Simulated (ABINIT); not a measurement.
# Beyond one shot: FeS2 (Marcasite), part 3 of 4

Wanted: G0W0 and self-consistent gaps of FeS2 (Marcasite), with the cost of the cycles.

ABINIT 10.8.3; PBE and many-body steps on it, plane waves. Known limits of the many-body steps: not at the basis limit; no spin polarisation; d states lean on the start; coarse k mesh.

So far. Step 11 (QSGW, cycle 3): Against the cycle before, the gap moves by +0.176 eV.

## Step 13: Screening, 2×2×4 mesh, 89 bands, screening to 108.8 eV

This step: RPA screening on PBE from quasiparticle energies and orbitals, plane waves, norm-conserving pseudopotentials.

Input file run.abi:

```
acell 3*1.0 Angstrom
rprim 
  4.444600000000 0.000000000000 0.000000000000
  0.000000000000 5.424600000000 0.000000000000
  0.000000000000 0.000000000000 3.386400000000
ntypat 2
znucl 26 16
natom 6
typat 1 1 2 2 2 2
xred 
  0.000000000000 0.000000000000 0.000000000000
  0.500000000000 0.500000000000 0.500000000000
  0.200400000000 0.378700000000 0.000000000000
  0.799600000000 0.621300000000 0.000000000000
  0.700400000000 0.121300000000 0.500000000000
  0.299600000000 0.878700000000 0.500000000000
pp_dirpath "pseudos"
pseudos "Fe.upf, S.upf"
ecut 41
ngkpt 2 2 4
nshiftk 1
shiftk 0 0 0
kptopt 1
chksymbreak 0
istwfk *1
occopt 1
irdwfk 1
optdriver 3
nband 89
ecuteps 4
inclvkb 2
awtr 1
symchi 1
irdqps 1
gwcalctyp 28
nqptdm 11
qptdm 
  0.5000000000 0.0000000000 0.0000000000
  0.0000000000 0.5000000000 0.0000000000
  0.5000000000 0.5000000000 0.0000000000
  0.0000000000 0.0000000000 0.2500000000
  0.5000000000 0.0000000000 0.2500000000
  0.0000000000 0.5000000000 0.2500000000
  0.5000000000 0.5000000000 0.2500000000
  0.0000000000 0.0000000000 0.5000000000
  0.5000000000 0.0000000000 0.5000000000
  0.0000000000 0.5000000000 0.5000000000
  0.5000000000 0.5000000000 0.5000000000
indata_prefix "in"
outdata_prefix "out"
tmpdata_prefix "tmp"
```

Input file mrgscr.stdin:

```
2
merged
q0_SCR
out_SCR
1
```

Run with:

```
$ OMP_NUM_THREADS=1 mpirun -n 16 abinit run.abi > log; mrgscr < mrgscr.stdin
```

What it wrote:

```text
.Version 10.8.3 of ABINIT. v10.8.2 released Aug 2026.

 Symmetries : space group Pn n m (# 58); Bravais oP (primitive ortho.)
[... echo of the input left out ...]
== DATASET  1 ==================================================================
-   mpi_nproc: 16, omp_nthreads: 1 (-1 if OMP is not activated)

--- !DatasetInfo
iteration_state: {dtset: 1, }
dimensions: {natom: 6, nkpt: 12, mband: 89, nsppol: 1, nspinor: 1, nspden: 1, mpw: 6944, }
cutoff_energies: {ecut:  41.0, pawecutdg:  -1.0, }
[...]
q-point number  1        q = ( 0.500000, 0.000000, 0.000000) [r.l.u.]
--------------------------------------------------------------------------------
[... chi0 elements left out ...]
  Average fulfillment of the sum rule on Im[epsilon] for q-point    2 :     48.70  [%]

--------------------------------------------------------------------------------
  q-point number  2        q = ( 0.000000, 0.500000, 0.000000) [r.l.u.]
--------------------------------------------------------------------------------
[... chi0 elements left out ...]
  Average fulfillment of the sum rule on Im[epsilon] for q-point    3 :     51.01  [%]

 [... 9 further q-points ...]
```

Run time: 38 s. Hardware: 16 MPI ranks of Arm Neoverse N1, shared host; peak memory 7.4 GiB.

This step gave:

| Item | Value |
| --- | --- |
| plasma frequency | 30.75 eV |
| plane waves in the screening matrix | 215 |

This screening reads the quasiparticle levels of the cycle before.

## Step 14: QSGW, cycle 4

This step: QSGW on PBE, plane waves, norm-conserving pseudopotentials.

run.abi, as its differences from that of step 13:

```diff
@@ -27,12 +27,10 @@
 irdwfk 1
-optdriver 3
+optdriver 4
 nband 89
-ecuteps 4
-inclvkb 2
-awtr 1
-symchi 1
-irdqps 1
 gwcalctyp 28
-nqptdm 11
-qptdm 
+ecutsigx 41
+symsigma 0
+nkptgw 12
+kptgw 
+  0.0000000000 0.0000000000 0.0000000000
   0.5000000000 0.0000000000 0.0000000000
@@ -48,2 +46,20 @@
   0.5000000000 0.5000000000 0.5000000000
+bdgw 
+  13 36
+  13 36
+  13 36
+  13 36
+  13 36
+  13 36
+  13 36
+  13 36
+  13 36
+  13 36
+  13 36
+  13 36
+ecuteps 4
+irdscr 1
+ppmodel 1
+irdqps 1
+rhoqpmix 0.3
 indata_prefix "in"
```

Run with:

```
$ OMP_NUM_THREADS=1 mpirun -n 16 abinit run.abi > log
```

What it wrote:

```text
.Version 10.8.3 of ABINIT. v10.8.2 released Aug 2026.

 Symmetries : space group Pn n m (# 58); Bravais oP (primitive ortho.)
[... echo of the input left out ...]
== DATASET  1 ==================================================================
-   mpi_nproc: 16, omp_nthreads: 1 (-1 if OMP is not activated)

--- !DatasetInfo
iteration_state: {dtset: 1, }
dimensions: {natom: 6, nkpt: 12, mband: 89, nsppol: 1, nspinor: 1, nspden: 1, mpw: 6944, }
cutoff_energies: {ecut:  41.0, pawecutdg:  -1.0, }
[...]
.  kptgw no:  3; Maximum DeltaE = (  -0.038   0.010) for band index: 16
[...]
.  kptgw no: 11; Maximum DeltaE = (  -0.019   0.022) for band index: 13
.  kptgw no: 12; Maximum DeltaE = (  -0.025   0.012) for band index: 15

== END DATASET(S) ==============================================================
================================================================================

 -outvars: echo values of variables after computation  --------
           etotal      0.0000000000E+00
            nband          89
             nkpt          12
          spgroup          58
 [... the other variables as echoed above ...]

 Calculation completed.
```

Wall time 1.8 min (16 MPI ranks); peak memory 12 GiB.

Numbers from this step:

```
quasiparticle gap on the mesh                         : 1.424 eV
gap of the density functional on the mesh             : 0.8106 eV
k of the valence top                                  : 0, 0.5, 0.25
k of the conduction bottom                            : 0, 0, 0
least direct quasiparticle gap on the computed points : 1.748 eV
```

Against the cycle before, the gap moves by −0.038 eV.

## Step 15: Screening, 2×2×4 mesh, 89 bands, screening to 108.8 eV

This step: RPA screening on PBE, plane waves, norm-conserving pseudopotentials.

Input file run.abi:

```
acell 3*1.0 Angstrom
rprim 
  4.444600000000 0.000000000000 0.000000000000
  0.000000000000 5.424600000000 0.000000000000
  0.000000000000 0.000000000000 3.386400000000
ntypat 2
znucl 26 16
natom 6
typat 1 1 2 2 2 2
xred 
  0.000000000000 0.000000000000 0.000000000000
  0.500000000000 0.500000000000 0.500000000000
  0.200400000000 0.378700000000 0.000000000000
  0.799600000000 0.621300000000 0.000000000000
  0.700400000000 0.121300000000 0.500000000000
  0.299600000000 0.878700000000 0.500000000000
pp_dirpath "pseudos"
pseudos "Fe.upf, S.upf"
ecut 41
ngkpt 2 2 4
nshiftk 1
shiftk 0 0 0
kptopt 1
chksymbreak 0
istwfk *1
occopt 1
irdwfk 1
optdriver 3
nband 89
ecuteps 4
inclvkb 2
awtr 1
symchi 1
gwcalctyp 28
mbpt_sciss 0.459 eV
nqptdm 1
qptdm 
  0 0 0
indata_prefix "in"
outdata_prefix "out"
tmpdata_prefix "tmp"
```

What it wrote:

```text
.Version 10.8.3 of ABINIT. v10.8.2 released Aug 2026.

 Symmetries : space group Pn n m (# 58); Bravais oP (primitive ortho.)
[... echo of the input left out ...]
== DATASET  1 ==================================================================
-   mpi_nproc: 16, omp_nthreads: 1 (-1 if OMP is not activated)

--- !DatasetInfo
iteration_state: {dtset: 1, }
dimensions: {natom: 6, nkpt: 12, mband: 89, nsppol: 1, nspinor: 1, nspden: 1, mpw: 6944, }
cutoff_energies: {ecut:  41.0, pawecutdg:  -1.0, }
[...]
[... chi0 elements left out ...]
 For q-point:  0.000010 0.000020 0.000030
  dielectric constant =  16.0574
  dielectric constant without local fields =  16.6359

  Average fulfillment of the sum rule on Im[epsilon] for q-point    1 :     41.88  [%]
[... wings left out ...]
== END DATASET(S) ==============================================================
================================================================================

 -outvars: echo values of variables after computation  --------
           etotal      0.0000000000E+00
            nband          89
             nkpt          12
          spgroup          58
 [... the other variables as echoed above ...]

 Calculation completed.
```

The job ended after 21 s (16 MPI ranks; peak memory 7.4 GiB; 5.7 min of CPU time).

Numbers from this step:

- ε∞ with local fields, on this mesh, along the program's q direction: 16.06
- the same without local fields: 16.64
- plasma frequency: 30.75 eV
- plane waves in the screening matrix: 215

This screening uses the functional's bands under a rigid shift, the mean opening of the cycle before.

## Step 16: Screening, 2×2×4 mesh, 89 bands, screening to 108.8 eV

This step: RPA screening on PBE from quasiparticle energies and orbitals, plane waves, norm-conserving pseudopotentials.

run.abi, as its differences from that of step 15:

```diff
@@ -33,7 +33,17 @@
 symchi 1
+irdqps 1
 gwcalctyp 28
-mbpt_sciss 0.459 eV
-nqptdm 1
+nqptdm 11
 qptdm 
-  0 0 0
+  0.5000000000 0.0000000000 0.0000000000
+  0.0000000000 0.5000000000 0.0000000000
+  0.5000000000 0.5000000000 0.0000000000
+  0.0000000000 0.0000000000 0.2500000000
+  0.5000000000 0.0000000000 0.2500000000
+  0.0000000000 0.5000000000 0.2500000000
+  0.5000000000 0.5000000000 0.2500000000
+  0.0000000000 0.0000000000 0.5000000000
+  0.5000000000 0.0000000000 0.5000000000
+  0.0000000000 0.5000000000 0.5000000000
+  0.5000000000 0.5000000000 0.5000000000
 indata_prefix "in"
```

mrgscr.stdin is that of step 13.

Run with:

```
$ OMP_NUM_THREADS=1 mpirun -n 16 abinit run.abi > log; mrgscr < mrgscr.stdin
```

What it wrote:

```text
.Version 10.8.3 of ABINIT. v10.8.2 released Aug 2026.

 Symmetries : space group Pn n m (# 58); Bravais oP (primitive ortho.)
[... echo of the input left out ...]
== DATASET  1 ==================================================================
-   mpi_nproc: 16, omp_nthreads: 1 (-1 if OMP is not activated)

--- !DatasetInfo
iteration_state: {dtset: 1, }
dimensions: {natom: 6, nkpt: 12, mband: 89, nsppol: 1, nspinor: 1, nspden: 1, mpw: 6944, }
cutoff_energies: {ecut:  41.0, pawecutdg:  -1.0, }
[...]
q-point number  1        q = ( 0.500000, 0.000000, 0.000000) [r.l.u.]
--------------------------------------------------------------------------------
[... chi0 elements left out ...]
  Average fulfillment of the sum rule on Im[epsilon] for q-point    2 :     49.00  [%]

--------------------------------------------------------------------------------
  q-point number  2        q = ( 0.000000, 0.500000, 0.000000) [r.l.u.]
--------------------------------------------------------------------------------
[... chi0 elements left out ...]
  Average fulfillment of the sum rule on Im[epsilon] for q-point    3 :     51.34  [%]

 [... 9 further q-points ...]
```

Wall time 37 s (16 MPI ranks); peak memory 7.4 GiB; 9.9 min of CPU time.

This step gave:

```
plasma frequency                    : 30.75 eV
plane waves in the screening matrix : 215
```

This screening reads the quasiparticle levels of the cycle before.

## Step 17: QSGW, cycle 5

This step: QSGW on PBE, plane waves, norm-conserving pseudopotentials.

run.abi, as its differences from that of step 16:

```diff
@@ -27,12 +27,10 @@
 irdwfk 1
-optdriver 3
+optdriver 4
 nband 89
-ecuteps 4
-inclvkb 2
-awtr 1
-symchi 1
-irdqps 1
 gwcalctyp 28
-nqptdm 11
-qptdm 
+ecutsigx 41
+symsigma 0
+nkptgw 12
+kptgw 
+  0.0000000000 0.0000000000 0.0000000000
   0.5000000000 0.0000000000 0.0000000000
@@ -48,2 +46,20 @@
   0.5000000000 0.5000000000 0.5000000000
+bdgw 
+  13 36
+  13 36
+  13 36
+  13 36
+  13 36
+  13 36
+  13 36
+  13 36
+  13 36
+  13 36
+  13 36
+  13 36
+ecuteps 4
+irdscr 1
+ppmodel 1
+irdqps 1
+rhoqpmix 0.3
 indata_prefix "in"
```

Run with:

```
$ OMP_NUM_THREADS=1 mpirun -n 16 abinit run.abi > log
```

What it wrote:

```text
.Version 10.8.3 of ABINIT. v10.8.2 released Aug 2026.

 Symmetries : space group Pn n m (# 58); Bravais oP (primitive ortho.)
[... echo of the input left out ...]
== DATASET  1 ==================================================================
-   mpi_nproc: 16, omp_nthreads: 1 (-1 if OMP is not activated)

--- !DatasetInfo
iteration_state: {dtset: 1, }
dimensions: {natom: 6, nkpt: 12, mband: 89, nsppol: 1, nspinor: 1, nspden: 1, mpw: 6944, }
cutoff_energies: {ecut:  41.0, pawecutdg:  -1.0, }
[...]
.  kptgw no:  3; Maximum DeltaE = (  -0.020   0.022) for band index: 15
[...]
.  kptgw no: 11; Maximum DeltaE = (   0.008   0.005) for band index: 16
.  kptgw no: 12; Maximum DeltaE = (  -0.057  -0.001) for band index: 16

== END DATASET(S) ==============================================================
================================================================================

 -outvars: echo values of variables after computation  --------
           etotal      0.0000000000E+00
            nband          89
             nkpt          12
          spgroup          58
 [... the other variables as echoed above ...]

 Calculation completed.
```

Elapsed: 1.8 min, on 16 MPI ranks; peak memory 12 GiB; 28 min of CPU time.

Numbers from this step:

| Quantity | Value |
| --- | --- |
| quasiparticle gap on the mesh | 1.456 eV |
| gap of the density functional on the mesh | 0.8106 eV |
| k of the valence top | 0, 0.5, 0.25 |
| k of the conduction bottom | 0, 0.5, 0.5 |
| least direct quasiparticle gap on the computed points | 1.755 eV |

Against the cycle before, the gap moves by +0.032 eV.

## Step 18: Screening, 2×2×4 mesh, 89 bands, screening to 108.8 eV

This step: RPA screening on PBE, plane waves, norm-conserving pseudopotentials.

Input file run.abi:

```
acell 3*1.0 Angstrom
rprim 
  4.444600000000 0.000000000000 0.000000000000
  0.000000000000 5.424600000000 0.000000000000
  0.000000000000 0.000000000000 3.386400000000
ntypat 2
znucl 26 16
natom 6
typat 1 1 2 2 2 2
xred 
  0.000000000000 0.000000000000 0.000000000000
  0.500000000000 0.500000000000 0.500000000000
  0.200400000000 0.378700000000 0.000000000000
  0.799600000000 0.621300000000 0.000000000000
  0.700400000000 0.121300000000 0.500000000000
  0.299600000000 0.878700000000 0.500000000000
pp_dirpath "pseudos"
pseudos "Fe.upf, S.upf"
ecut 41
ngkpt 2 2 4
nshiftk 1
shiftk 0 0 0
kptopt 1
chksymbreak 0
istwfk *1
occopt 1
irdwfk 1
optdriver 3
nband 89
ecuteps 4
inclvkb 2
awtr 1
symchi 1
gwcalctyp 28
mbpt_sciss 0.514 eV
nqptdm 1
qptdm 
  0 0 0
indata_prefix "in"
outdata_prefix "out"
tmpdata_prefix "tmp"
```

What it wrote:

```text
.Version 10.8.3 of ABINIT. v10.8.2 released Aug 2026.

 Symmetries : space group Pn n m (# 58); Bravais oP (primitive ortho.)
[... echo of the input left out ...]
== DATASET  1 ==================================================================
-   mpi_nproc: 16, omp_nthreads: 1 (-1 if OMP is not activated)

--- !DatasetInfo
iteration_state: {dtset: 1, }
dimensions: {natom: 6, nkpt: 12, mband: 89, nsppol: 1, nspinor: 1, nspden: 1, mpw: 6944, }
cutoff_energies: {ecut:  41.0, pawecutdg:  -1.0, }
[...]
[... chi0 elements left out ...]
 For q-point:  0.000010 0.000020 0.000030
  dielectric constant =  15.8270
  dielectric constant without local fields =  16.3949

  Average fulfillment of the sum rule on Im[epsilon] for q-point    1 :     42.01  [%]
[... wings left out ...]
== END DATASET(S) ==============================================================
================================================================================

 -outvars: echo values of variables after computation  --------
           etotal      0.0000000000E+00
            nband          89
             nkpt          12
          spgroup          58
 [... the other variables as echoed above ...]

 Calculation completed.
```

It took 21 s on 16 MPI ranks; peak memory 7.2 GiB.

Numbers from this step:

```
ε∞ with local fields, on this mesh, along the program's q direction : 15.83
the same without local fields                                       : 16.39
plasma frequency                                                    : 30.75 eV
plane waves in the screening matrix                                 : 215
```

This screening uses the functional's bands under a rigid shift, the mean opening of the cycle before.

(Part 3 of 4 ends here.)

[Paths, hosts, dates, memory and timing lines, banners, echoed tables and standing remarks are left out of the program output.]

[Logs are printed without paths, hosts, clocks, repeated set-up lines and the standing remarks that a program may print on its own settings, such as how far it seeks lower states.]

[Runs of the session that timed out or met a known fault of the program may be left out.]

[Hosts, paths, dates, database ids (printed as entryN), source tags and the programs' standing remarks are cut or masked in the printed files.]

[G0W0 gaps are taken among the corrected bands and points alone; a level outside them can change the order at an edge.]

[Where the unnamed code stands beside ABINIT at settings called matched, ABINIT's density can come from a denser mesh and the files from another edition; pairs whose starting gaps differed by over 0.03 eV were left out, so agreement reads better than it is.]
